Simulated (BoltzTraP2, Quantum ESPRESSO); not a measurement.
# Carriers in GaP, part 3 of 5

Wanted: the gap, valleys, effective masses and constant-relaxation-time transport of GaP.

Quantum ESPRESSO 7.5; DFT LDA, scalar-relativistic, plane waves, PseudoDojo norm-conserving pseudopotentials.

So far. Step 2 (A first look on a coarse mesh): The cell starts stretched (-2.9 GPa), and the mesh shows a gap of 1.50 eV. Step 3 (Ground state): At this level the gap is 1.50 eV on the k-mesh of the self-consistent run, which can miss the band edges.

## Step 4: Bands over the whole zone

Transport needs the bands over the whole zone. They are solved at fixed density on 20×20×20 points, with empty bands.

File nscf.in:

```
&control
  verbosity = 'high'
   calculation = 'nscf'
   prefix = 'x'
   outdir = './tmp'
   pseudo_dir = './pseudo'
/
&system
  nbnd = 17
   ibrav = 0
   nat = 2
   ntyp = 2
   ecutwfc = 80.0
   occupations = 'fixed'
/
&electrons
  diago_full_acc = .true.
  diago_thr_init = 1.0d-9
   conv_thr = 1.0d-12
   mixing_beta = 0.7
   electron_maxstep = 100
/
ATOMIC_SPECIES
 Ga     69.7230  Ga.upf
 P      30.9738  P.upf
CELL_PARAMETERS angstrom
     0.000000000    2.725250000    2.725250000
     2.725250000    0.000000000    2.725250000
     2.725250000    2.725250000    0.000000000
ATOMIC_POSITIONS crystal
 Ga     0.000000000   0.000000000   0.000000000
 P      0.750000000   0.750000000   0.750000000
K_POINTS automatic
 20 20 20 0 0 0
```

Started as:

```bash
$ OMP_NUM_THREADS=1 mpirun -n 8 pw.x -nk 8 -in nscf.in > nscf.out
```

Output:

```text
[banner, memory and clock lines left out]
Program PWSCF v.7.5

     Atomic positions and unit cell read from directory:
     ./tmp/x.save/

     Message from routine setup:
     using ibrav=0 with symmetry is DISCOURAGED, use correct ibrav instead

     G-vector sticks info

     bravais-lattice index     =            0
     lattice parameter (alat)  =       7.2832  a.u.
     unit-cell volume          =     273.1780 (a.u.)^3
     number of atoms/cell      =            2
     number of atomic types    =            2
     number of electrons       =        18.00
     number of Kohn-Sham states=           17
     kinetic-energy cutoff     =      80.0000  Ry
     charge density cutoff     =     320.0000  Ry
     Exchange-correlation= SLA  PW   NOGX NOGC
                           (   1   4   0   0   0   0   0)

     celldm(1)=   7.283166  celldm(2)=   0.000000  celldm(3)=   0.000000
     celldm(4)=   0.000000  celldm(5)=   0.000000  celldm(6)=   0.000000

     crystal axes: (cart. coord. in units of alat)
               a(1) = (   0.000000   0.707107   0.707107 )
               a(2) = (   0.707107   0.000000   0.707107 )
               a(3) = (   0.707107   0.707107   0.000000 )

     reciprocal axes: (cart. coord. in units 2 pi/alat)
               b(1) = ( -0.707107  0.707107  0.707107 )
               b(2) = (  0.707107 -0.707107  0.707107 )
               b(3) = (  0.707107  0.707107 -0.707107 )

     PseudoPot. # 1 for Ga read from file:
     ./pseudo/Ga.upf
     Pseudo is Norm-conserving + core correction, Zval = 13.0
     Using radial grid of 1858 points,  6 beta functions with:
                l(1) =   0
                l(2) =   0
                l(3) =   1
                l(4) =   1
                l(5) =   2
                l(6) =   2

     PseudoPot. # 2 for P  read from file:
     ./pseudo/P.upf
     Pseudo is Norm-conserving + core correction, Zval =  5.0
     Using radial grid of 1298 points,  6 beta functions with:
                l(1) =   0
                l(2) =   0
                l(3) =   1
                l(4) =   1
                l(5) =   2
                l(6) =   2

     atomic species   valence    mass     pseudopotential
     Ga               13.00    69.72300     Ga( 1.00)
     P                 5.00    30.97380     P ( 1.00)

     24 Sym. Ops. (no inversion) found

   Cartesian axes

     site n.     atom                  positions (alat units)
         1        Ga     tau(   1) = (   0.0000000   0.0000000   0.0000000  )
         2        P      tau(   2) = (   1.0606602   1.0606602   1.0606602  )

   Crystallographic axes

     site n.     atom                  positions (cryst. coord.)
         1        Ga     tau(   1) = (  0.0000000  0.0000000  0.0000000  )
         2        P      tau(   2) = (  0.7500000  0.7500000  0.7500000  )

     number of k points=   256
                       cart. coord. in units 2pi/alat
        k(    1) = (   0.0000000   0.0000000   0.0000000), wk =   0.0002500
        k(    2) = (   0.0353553   0.0353553  -0.0353553), wk =   0.0020000
        k(    3) = (   0.0707107   0.0707107  -0.0707107), wk =   0.0020000
        k(    4) = (   0.1060660   0.1060660  -0.1060660), wk =   0.0020000
        k(    5) = (   0.1414214   0.1414214  -0.1414214), wk =   0.0020000
        k(    6) = (   0.1767767   0.1767767  -0.1767767), wk =   0.0020000
        [...]

                       cryst. coord.
        k(    1) = (   0.0000000   0.0000000   0.0000000), wk =   0.0002500
        k(    2) = (  -0.0000000  -0.0000000   0.0500000), wk =   0.0020000
        k(    3) = (  -0.0000000  -0.0000000   0.1000000), wk =   0.0020000
        k(    4) = (   0.0000000   0.0000000   0.1500000), wk =   0.0020000
        k(    5) = (  -0.0000000  -0.0000000   0.2000000), wk =   0.0020000
        k(    6) = (   0.0000000   0.0000000   0.2500000), wk =   0.0020000
        [...]

     Dense  grid:    26469 G-vectors     FFT dimensions: (  45,  45,  45)

     Dynamical RAM for                 wfc:       0.86 MB

     Dynamical RAM for     wfc (w. buffer):       0.86 MB

     Dynamical RAM for           str. fact:       0.81 MB

     Dynamical RAM for           local pot:       0.00 MB

     Dynamical RAM for          nlocal pot:       1.81 MB

     Dynamical RAM for                qrad:       2.87 MB

     Dynamical RAM for          rho,v,vnew:       3.30 MB

     Dynamical RAM for           G-vectors:       1.72 MB

     Dynamical RAM for          h,s,v(r/c):       0.05 MB

     Dynamical RAM for          <psi|beta>:       0.01 MB

     Dynamical RAM for                 psi:       1.71 MB

     Dynamical RAM for                hpsi:       1.71 MB

     Dynamical RAM for      wfcinit/wfcrot:       1.72 MB

     The potential is recalculated from file :
     ./tmp/x.save/charge-density

     Starting wfcs are   13 randomized atomic wfcs +    4 random wfcs

     Band Structure Calculation
     Davidson diagonalization with overlap

     Computing kpt #:     1  of    32 on this pool

     Computing kpt #:     2  of    32 on this pool

     Computing kpt #:     3  of    32 on this pool

     Computing kpt #:     4  of    32 on this pool

     Computing kpt #:     5  of    32 on this pool

     Computing kpt #:     6  of    32 on this pool

     Computing kpt #:     7  of    32 on this pool

     Computing kpt #:     8  of    32 on this pool

     Computing kpt #:     9  of    32 on this pool

     Computing kpt #:    10  of    32 on this pool

     Computing kpt #:    11  of    32 on this pool

     Computing kpt #:    12  of    32 on this pool

     Computing kpt #:    13  of    32 on this pool

     Computing kpt #:    14  of    32 on this pool

     Computing kpt #:    15  of    32 on this pool

     Computing kpt #:    16  of    32 on this pool

[...]
Computing kpt #:    25  of    32 on this pool

     Computing kpt #:    26  of    32 on this pool

     Computing kpt #:    27  of    32 on this pool

     Computing kpt #:    28  of    32 on this pool

     Computing kpt #:    29  of    32 on this pool

     Computing kpt #:    30  of    32 on this pool

     Computing kpt #:    31  of    32 on this pool

     Computing kpt #:    32  of    32 on this pool

     ethr =  1.00E-09,  avg # of iterations = 31.4

     End of band structure calculation

          k = 0.0000 0.0000 0.0000 (  3287 PWs)   bands (ev):

    -7.3271  -7.3271  -7.3271  -7.2288  -7.2288  -5.1592   7.3598   7.3598
     7.3598   8.9629  11.1559  11.1559  11.1559  15.8520  17.1007  17.1007
    19.6462

          k = 0.0354 0.0354-0.0354 (  3320 PWs)   bands (ev):

    -7.3293  -7.3263  -7.3263  -7.2289  -7.2289  -5.1266   6.9444   7.3176
     7.3176   9.2427  11.2049  11.2204  11.2204  16.0268  16.9424  16.9424
    19.4704

          k = 0.0707 0.0707-0.0707 (  3311 PWs)   bands (ev):

    -7.3354  -7.3240  -7.3240  -7.2289  -7.2289  -5.0292   6.1306   7.2028
     7.2028   9.5772  11.3945  11.3945  11.4581  16.4904  16.6175  16.6175
    19.1113

          k = 0.1061 0.1061-0.1061 (  3311 PWs)   bands (ev):

    -7.3447  -7.3206  -7.3206  -7.2288  -7.2288  -4.8696   5.2245   7.0422
     7.0422   9.6345  11.6281  11.6281  12.0119  16.3262  16.3262  17.0268
    18.8974

     [... levels at further points cut ...]
          k =-0.7071 0.3536 0.0000 (  3268 PWs)   bands (ev):

    -7.4199  -7.2896  -7.2680  -7.2441  -7.2202  -2.0653   0.7152   3.7437
     3.8912  11.9581  12.1249  13.3269  13.3710  18.7478  19.1099  20.9552
    21.0404

     highest occupied, lowest unoccupied level (ev):     7.3598    8.8177

     XML data file, pseudopotentials, collected wavefunctions
```

Elapsed: 19 s, on 8 MPI ranks of Arm Neoverse V2, shared host; peak memory 0.08 GiB.

Numbers from this step:

```
gap on the band mesh : 1.458 eV
```

## Step 5: Locating the extrema

An extremum need not lie on a mesh point. Small steps around each candidate give slope and curvature, and a Newton step moves towards the true extremum.

File bands.in:

```
&control
  verbosity = 'high'
   calculation = 'bands'
   prefix = 'x'
   outdir = './tmp'
   pseudo_dir = './pseudo'
/
&system
  nbnd = 17
   ibrav = 0
   nat = 2
   ntyp = 2
   ecutwfc = 80.0
   occupations = 'fixed'
/
&electrons
  diago_full_acc = .true.
  diago_thr_init = 1.0d-9
   conv_thr = 1.0d-12
   mixing_beta = 0.7
   electron_maxstep = 100
/
ATOMIC_SPECIES
 Ga     69.7230  Ga.upf
 P      30.9738  P.upf
CELL_PARAMETERS angstrom
     0.000000000    2.725250000    2.725250000
     2.725250000    0.000000000    2.725250000
     2.725250000    2.725250000    0.000000000
ATOMIC_POSITIONS crystal
 Ga     0.000000000   0.000000000   0.000000000
 P      0.750000000   0.750000000   0.750000000
K_POINTS crystal
 19
   0.000000000  0.450000000  0.450000000 1
   0.000000000  0.471650635  0.471650635 1
   0.021650635  0.450000000  0.471650635 1
   0.021650635  0.471650635  0.450000000 1
   0.015309311  0.465309311  0.480618622 1
  -0.015309311  0.465309311  0.450000000 1
   0.015309311  0.480618622  0.465309311 1
  -0.015309311  0.450000000  0.465309311 1
   0.030618622  0.465309311  0.465309311 1
   0.000000000  0.434690689  0.465309311 1
   0.000000000  0.428349365  0.428349365 1
  -0.021650635  0.450000000  0.428349365 1
  -0.021650635  0.428349365  0.450000000 1
  -0.015309311  0.434690689  0.419381378 1
   0.015309311  0.434690689  0.450000000 1
  -0.015309311  0.419381378  0.434690689 1
   0.015309311  0.450000000  0.434690689 1
  -0.030618622  0.434690689  0.434690689 1
   0.000000000  0.465309311  0.434690689 1
```

Started as:

```bash
$ OMP_NUM_THREADS=1 mpirun -n 8 pw.x -nk 8 -in bands.in > bands.out
```

Output:

```text
[banner, memory and clock lines left out]
Program PWSCF v.7.5

     Atomic positions and unit cell read from directory:
     ./tmp/x.save/

     Message from routine setup:
     using ibrav=0 with symmetry is DISCOURAGED, use correct ibrav instead

     G-vector sticks info

     bravais-lattice index     =            0
     lattice parameter (alat)  =       7.2832  a.u.
     unit-cell volume          =     273.1780 (a.u.)^3
     number of atoms/cell      =            2
     number of atomic types    =            2
     number of electrons       =        18.00
     number of Kohn-Sham states=           17
     kinetic-energy cutoff     =      80.0000  Ry
     charge density cutoff     =     320.0000  Ry
     Exchange-correlation= SLA  PW   NOGX NOGC
                           (   1   4   0   0   0   0   0)

     celldm(1)=   7.283166  celldm(2)=   0.000000  celldm(3)=   0.000000
     celldm(4)=   0.000000  celldm(5)=   0.000000  celldm(6)=   0.000000

     crystal axes: (cart. coord. in units of alat)
               a(1) = (   0.000000   0.707107   0.707107 )
               a(2) = (   0.707107   0.000000   0.707107 )
               a(3) = (   0.707107   0.707107   0.000000 )

     reciprocal axes: (cart. coord. in units 2 pi/alat)
               b(1) = ( -0.707107  0.707107  0.707107 )
               b(2) = (  0.707107 -0.707107  0.707107 )
               b(3) = (  0.707107  0.707107 -0.707107 )

     PseudoPot. # 1 for Ga read from file:
     ./pseudo/Ga.upf
     Pseudo is Norm-conserving + core correction, Zval = 13.0
     Using radial grid of 1858 points,  6 beta functions with:
                l(1) =   0
                l(2) =   0
                l(3) =   1
                l(4) =   1
                l(5) =   2
                l(6) =   2

     PseudoPot. # 2 for P  read from file:
     ./pseudo/P.upf
     Pseudo is Norm-conserving + core correction, Zval =  5.0
     Using radial grid of 1298 points,  6 beta functions with:
                l(1) =   0
                l(2) =   0
                l(3) =   1
                l(4) =   1
                l(5) =   2
                l(6) =   2

     atomic species   valence    mass     pseudopotential
     Ga               13.00    69.72300     Ga( 1.00)
     P                 5.00    30.97380     P ( 1.00)

     24 Sym. Ops. (no inversion) found

   Cartesian axes

     site n.     atom                  positions (alat units)
         1        Ga     tau(   1) = (   0.0000000   0.0000000   0.0000000  )
         2        P      tau(   2) = (   1.0606602   1.0606602   1.0606602  )

   Crystallographic axes

     site n.     atom                  positions (cryst. coord.)
         1        Ga     tau(   1) = (  0.0000000  0.0000000  0.0000000  )
         2        P      tau(   2) = (  0.7500000  0.7500000  0.7500000  )

     number of k points=    19
                       cart. coord. in units 2pi/alat
        k(    1) = (   0.6363961  -0.0000000   0.0000000), wk =   0.1052632
        k(    2) = (   0.6670147  -0.0000000   0.0000000), wk =   0.1052632
        k(    3) = (   0.6363961   0.0306186   0.0000000), wk =   0.1052632
        k(    4) = (   0.6363961  -0.0000000   0.0306186), wk =   0.1052632
        k(    5) = (   0.6580467   0.0216506  -0.0000000), wk =   0.1052632
        k(    6) = (   0.6580467  -0.0216506   0.0000000), wk =   0.1052632
        [...]

                       cryst. coord.
        k(    1) = (  -0.0000000   0.4500000   0.4500000), wk =   0.1052632
        k(    2) = (   0.0000000   0.4716506   0.4716506), wk =   0.1052632
        k(    3) = (   0.0216506   0.4500000   0.4716506), wk =   0.1052632
        k(    4) = (   0.0216506   0.4716506   0.4500000), wk =   0.1052632
        k(    5) = (   0.0153093   0.4653093   0.4806186), wk =   0.1052632
        k(    6) = (  -0.0153093   0.4653093   0.4500000), wk =   0.1052632
        [...]

     Dense  grid:    26469 G-vectors     FFT dimensions: (  45,  45,  45)

     Dynamical RAM for                 wfc:       0.86 MB

     Dynamical RAM for     wfc (w. buffer):       0.86 MB

     Dynamical RAM for           str. fact:       0.81 MB

     Dynamical RAM for           local pot:       0.00 MB

     Dynamical RAM for          nlocal pot:       1.81 MB

     Dynamical RAM for                qrad:       2.87 MB

     Dynamical RAM for          rho,v,vnew:       3.30 MB

     Dynamical RAM for           G-vectors:       1.72 MB

     Dynamical RAM for          h,s,v(r/c):       0.05 MB

     Dynamical RAM for          <psi|beta>:       0.01 MB

     Dynamical RAM for                 psi:       1.71 MB

     Dynamical RAM for                hpsi:       1.71 MB

     Dynamical RAM for      wfcinit/wfcrot:       1.72 MB

     The potential is recalculated from file :
     ./tmp/x.save/charge-density

     Starting wfcs are   13 randomized atomic wfcs +    4 random wfcs

     Band Structure Calculation
     Davidson diagonalization with overlap

     Computing kpt #:     1  of     3 on this pool

     Computing kpt #:     2  of     3 on this pool

     Computing kpt #:     3  of     3 on this pool

     ethr =  1.00E-09,  avg # of iterations = 27.8

     End of band structure calculation

          k = 0.6364-0.0000 0.0000 (  3294 PWs)   bands (ev):

    -7.4374  -7.2643  -7.2643  -7.2634  -7.2079  -2.3373   0.7357   4.6970
     4.6970   8.8177   9.2077  17.3986  17.3986  18.0397  19.5797  20.6155
    20.6155

          k = 0.6670-0.0000 0.0000 (  3302 PWs)   bands (ev):

    -7.4389  -7.2641  -7.2632  -7.2632  -7.2075  -2.2202   0.5862   4.6683
     4.6683   8.8419   9.1072  17.6502  17.6502  18.2183  19.6642  20.3347
    20.3347

          k = 0.6364 0.0306 0.0000 (  3298 PWs)   bands (ev):

    -7.4371  -7.2651  -7.2647  -7.2624  -7.2080  -2.3348   0.7373   4.6740
     4.6828   8.8589   9.2448  17.2087  17.3850  18.1349  19.5738  20.5600
    20.6346

          k = 0.6364-0.0000 0.0306 (  3298 PWs)   bands (ev):

    -7.4371  -7.2651  -7.2647  -7.2624  -7.2080  -2.3348   0.7373   4.6740
     4.6828   8.8589   9.2448  17.2087  17.3850  18.1349  19.5738  20.5600
    20.6346

     [... levels at further points cut ...]
          k = 0.6364-0.0217 0.0217 (  3302 PWs)   bands (ev):

    -7.4371  -7.2653  -7.2644  -7.2625  -7.2080  -2.3348   0.7373   4.6536
     4.7036   8.8560   9.2472  17.2519  17.3340  18.1447  19.5701  20.5450
    20.6518

     XML data file, pseudopotentials, collected wavefunctions
```

Elapsed: 2.4 s, on 8 MPI ranks; peak memory 0.08 GiB.

## Step 6: Locating the extrema

File bands.in:

```
&control
  verbosity = 'high'
   calculation = 'bands'
   prefix = 'x'
   outdir = './tmp'
   pseudo_dir = './pseudo'
/
&system
  nbnd = 17
   ibrav = 0
   nat = 2
   ntyp = 2
   ecutwfc = 80.0
   occupations = 'fixed'
/
&electrons
  diago_full_acc = .true.
  diago_thr_init = 1.0d-9
   conv_thr = 1.0d-12
   mixing_beta = 0.7
   electron_maxstep = 100
/
ATOMIC_SPECIES
 Ga     69.7230  Ga.upf
 P      30.9738  P.upf
CELL_PARAMETERS angstrom
     0.000000000    2.725250000    2.725250000
     2.725250000    0.000000000    2.725250000
     2.725250000    2.725250000    0.000000000
ATOMIC_POSITIONS crystal
 Ga     0.000000000   0.000000000   0.000000000
 P      0.750000000   0.750000000   0.750000000
K_POINTS crystal
 19
   0.000000000  0.425712627  0.425712627 1
   0.000000000  0.432929505  0.432929505 1
   0.007216878  0.425712627  0.432929505 1
   0.007216878  0.432929505  0.425712627 1
   0.005103104  0.430815731  0.435918834 1
  -0.005103104  0.430815731  0.425712627 1
   0.005103104  0.435918834  0.430815731 1
  -0.005103104  0.425712627  0.430815731 1
   0.010206207  0.430815731  0.430815731 1
   0.000000000  0.420609523  0.430815731 1
   0.000000000  0.418495749  0.418495749 1
  -0.007216878  0.425712627  0.418495749 1
  -0.007216878  0.418495749  0.425712627 1
  -0.005103104  0.420609523  0.415506420 1
   0.005103104  0.420609523  0.425712627 1
  -0.005103104  0.415506420  0.420609523 1
   0.005103104  0.425712627  0.420609523 1
  -0.010206207  0.420609523  0.420609523 1
   0.000000000  0.430815731  0.420609523 1
```

Output:

```text
[banner, memory and clock lines left out]
Program PWSCF v.7.5

     Atomic positions and unit cell read from directory:
     ./tmp/x.save/

     Message from routine setup:
     using ibrav=0 with symmetry is DISCOURAGED, use correct ibrav instead

     G-vector sticks info

     bravais-lattice index     =            0
     lattice parameter (alat)  =       7.2832  a.u.
     unit-cell volume          =     273.1780 (a.u.)^3
     number of atoms/cell      =            2
     number of atomic types    =            2
     number of electrons       =        18.00
[...]
k = 0.6123-0.0000 0.0000 (  3310 PWs)   bands (ev):

    -7.4357  -7.2656  -7.2656  -7.2626  -7.2083  -2.4611   0.8975   4.7307
[...]
20.8970

          k = 0.6020 0.0102 0.0000 (  3306 PWs)   bands (ev):

[...]
21.0277

          k = 0.6020 0.0000 0.0102 (  3306 PWs)   bands (ev):

[...]
21.0277

     [... levels at further points cut ...]
          k = 0.6020-0.0072 0.0072 (  3304 PWs)   bands (ev):

    -7.4348  -7.2663  -7.2663  -7.2621  -7.2085  -2.5191   0.9752   4.7431
     4.7486   8.8120   9.3572  17.0175  17.0305  17.7697  19.4437  21.0126
    21.0262

     XML data file, pseudopotentials, collected wavefunctions
```

Run time: 2.3 s. Hardware: 8 MPI ranks; peak memory 0.08 GiB.

(Part 3 of 5 ends here.)

[Launcher and loader lines and one remark on files are left out of these logs.]

[Logs are printed without paths, hosts, clocks, repeated set-up lines and the standing remarks that a program may print on its own settings, such as how far it seeks lower states.]

[Hosts, paths, dates, database ids (printed as entryN), source tags and the programs' standing remarks are cut or masked in the printed files.]
